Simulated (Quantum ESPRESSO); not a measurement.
## KMgF3: electronic free energy of the static lattice less the lowest against volume, fitted and tested on a withheld row

System: KMgF3, 1 K, 1 Mg and 3 F in the cell, space group Pm-3m. From the study “KMgF3 (Pm-3m): phonon frequency against volume, with a fit”.

Method: DFT LDA, scalar-relativistic, plane waves, GBRV ultrasoft pseudopotentials (Quantum ESPRESSO 7.5). Settings shared by all rows: cutoff 55 Ry, 8×8×8 k-mesh, fixed occupations, SCF threshold 1.00e-12 Ry. Runs of the series that gave no result are left out: vol0.94-ph (timeout) and vol0.97-ph (timeout).

Each row is one run; the cell is scaled evenly and the fractional positions agree within 0.0002.

The table, with one value held back (times on 4 MPI ranks of Intel Xeon Platinum 8259CL at 2.50GHz (Skylake/Cascade Lake), shared host):

```csv
volume (Å³/atom),electronic free energy of the static lattice less the lowest (meV/atom),time
11.222,13.63,19 s
11.58,3.38,19 s
11.938,0.00,19 s
12.297,?,20 s
12.655,9.90,19 s
```

Q: What electronic free energy of the static lattice less the lowest should the row at volume = 12.297 Å³/atom hold? Fit a suitable law to the other rows.

**Law.** Energy against volume follows the Birch–Murnaghan form, which is a polynomial in the Eulerian strain: second order (which fixes B′ at 4), a parabola in t = (V/11.938)^(−2/3) − 1. In symbols, E = c0 + c1 t + c2 t², with electronic free energy of the static lattice less the lowest in meV/atom.

**Fit.** Least squares on 4 rows gives c0 = -0.018024, c1 = 17.5295 and c2 = 7280.88.

```csv
volume (Å³/atom),t,computed,fit,computed − fit
11.222,0.042096,13.63,13.622,0.008
11.58,0.020505,3.38,3.403,-0.023
11.938,0,0.00,-0.018,0.018
12.655,-0.038138,9.90,9.903,-0.003
```

The slope vanishes at t = -0.001204, so the minimum lies at V = 11.938 × (1 + t)^(−3/2) = 11.96 Å³/atom. There B = V d²E/dV² = (4/9)(1 + t)² (d²E/dt²) / V = 86.5 GPa.

**Prediction.** At volume = 12.297 Å³/atom, t = -0.019559, so the law predicts 2.424 meV/atom. The computed value is 2.48 meV/atom, 0.056 above the prediction. The row lies between fitted rows, so this is an interpolation.

[Host names and launcher messages were left out of these logs when they were recorded.]

[Logs are printed without paths, hosts, clocks, repeated set-up lines and the standing remarks that a program may print on its own settings, such as how far it seeks lower states.]

[Hosts, paths, dates, database ids (printed as entryN), source tags and the programs' standing remarks are cut or masked in the printed files.]
